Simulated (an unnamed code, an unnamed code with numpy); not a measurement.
## ZrO2: Seebeck coefficient, 900 K against p-type doping, fitted and tested on a withheld row

System: ZrO2, 3 Zr and 6 O in the cell, space group C2/m. Cell as run: a = 5.394, b = 5.394, c = 5.707 Å, angles 107.2, 107.2, 110.8°, 9 atoms. From the study “Carriers in ZrO2”.

Method: DFT PBEsol, scalar-relativistic, plane waves, PAW; PAW set soft_1 (unnamed code). Settings shared by all rows: cutoff 600 eV. At 300 K and 1e18 cm⁻³ the holes give a Lorenz number of 2.24e-8 V²/K², against 1.86e-8 for one parabolic band: non-parabolic or further bands raise it, and so does an edge that the interpolation resolves poorly, so the value is rough. Semilocal functionals usually give gaps that are too small, and light masses that are too light along with them. Spin–orbit coupling is left out, which can shift and split bands of the heavier elements.

Boltzmann transport in rigid bands with a constant relaxation time, without phonon drag. Mean of the diagonal.

The table, with one value held back:

| p-type doping (cm⁻³) | Seebeck coefficient, 900 K (μV/K) |
| --- | --- |
| 1.000e17 | 1043.1 |
| 1.000e18 | 844.7 |
| 3.000e18 | 750.0 |
| 1.000e19 | 646.3 |
| 3.000e19 | 551.6 |
| 1.000e20 | 448.1 |
| 3.000e20 | 354.0 |
| 1.000e21 | ? |

Q: What Seebeck coefficient, 900 K should the row at p-type doping = 1.000e21 cm⁻³ hold? Fit a suitable law to the other rows.

**Law.** For a non-degenerate semiconductor the Seebeck coefficient moves by (k/e) ln 10 = 198 μV/K for each decade of carriers, a straight line in log10 n. Only rows with |S| over 200 μV/K (a picked bound, near the onset of degeneracy) and past any maximum of |S| are used. In symbols, S = c0 + c1 log10 n, with Seebeck coefficient, 900 K in μV/K.

**Fit.** Least squares on 7 rows: the means are 18.9187 for log10 n and 662.543 for the value; the sums about the means are Sxx = 8.63634 and Sxy = -1712.09. So c1 = Sxy/Sxx = -198.243 and c0 = 662.543 − c1 × 18.9187 = 4413.04.

| p-type doping (cm⁻³) | log10 n | computed | fit | computed − fit |
| --- | --- | --- | --- | --- |
| 1.000e17 | 17 | 1043.1 | 1042.91 | 0.19 |
| 1.000e18 | 18 | 844.7 | 844.67 | 0.03 |
| 3.000e18 | 18.477 | 750.0 | 750.10 | -0.10 |
| 1.000e19 | 19 | 646.3 | 646.42 | -0.12 |
| 3.000e19 | 19.477 | 551.6 | 551.86 | -0.26 |
| 1.000e20 | 20 | 448.1 | 448.18 | -0.08 |
| 3.000e20 | 20.477 | 354.0 | 353.62 | 0.38 |

The slope is -198 μV/K a decade, 100 % of the non-degenerate 198.

**Prediction.** At p-type doping = 1.000e21 cm⁻³, log10 n = 21, so the law predicts 249.94 μV/K. The computed value is 251.8 μV/K, 1.86 above the prediction (0.7 % of it). The row lies beyond the fitted rows, so this is an extrapolation. The miss is 9.2 times the rms residual of the fit, 0.20.

Measured cost of this study's runs, whether or not they are used above (unnamed code, PBEsol, ZrO2, 9 atoms, k-mesh 4×4×4, cutoff 600 eV), all on 8 threads of Arm Neoverse V1, shared host:

| run | dense mesh | runs | wall time |
| --- | --- | --- | --- |
| SCF | – | 1 | 3.3 s |
| cell relaxation | – | 2 | 7.4 to 21 s each |
| SCF, dense-mesh levels and bands, from a saved state | 6×6×6 | 1 | 11 s |
| SCF and states at listed k-points, from a saved state | – | 1 | 13 s |

Each time is that of one step. Some steps read the files of earlier runs, which need not all be listed here.

[Hosts, paths, dates, database ids (printed as entryN), source tags and the programs' standing remarks are cut or masked in the printed files.]
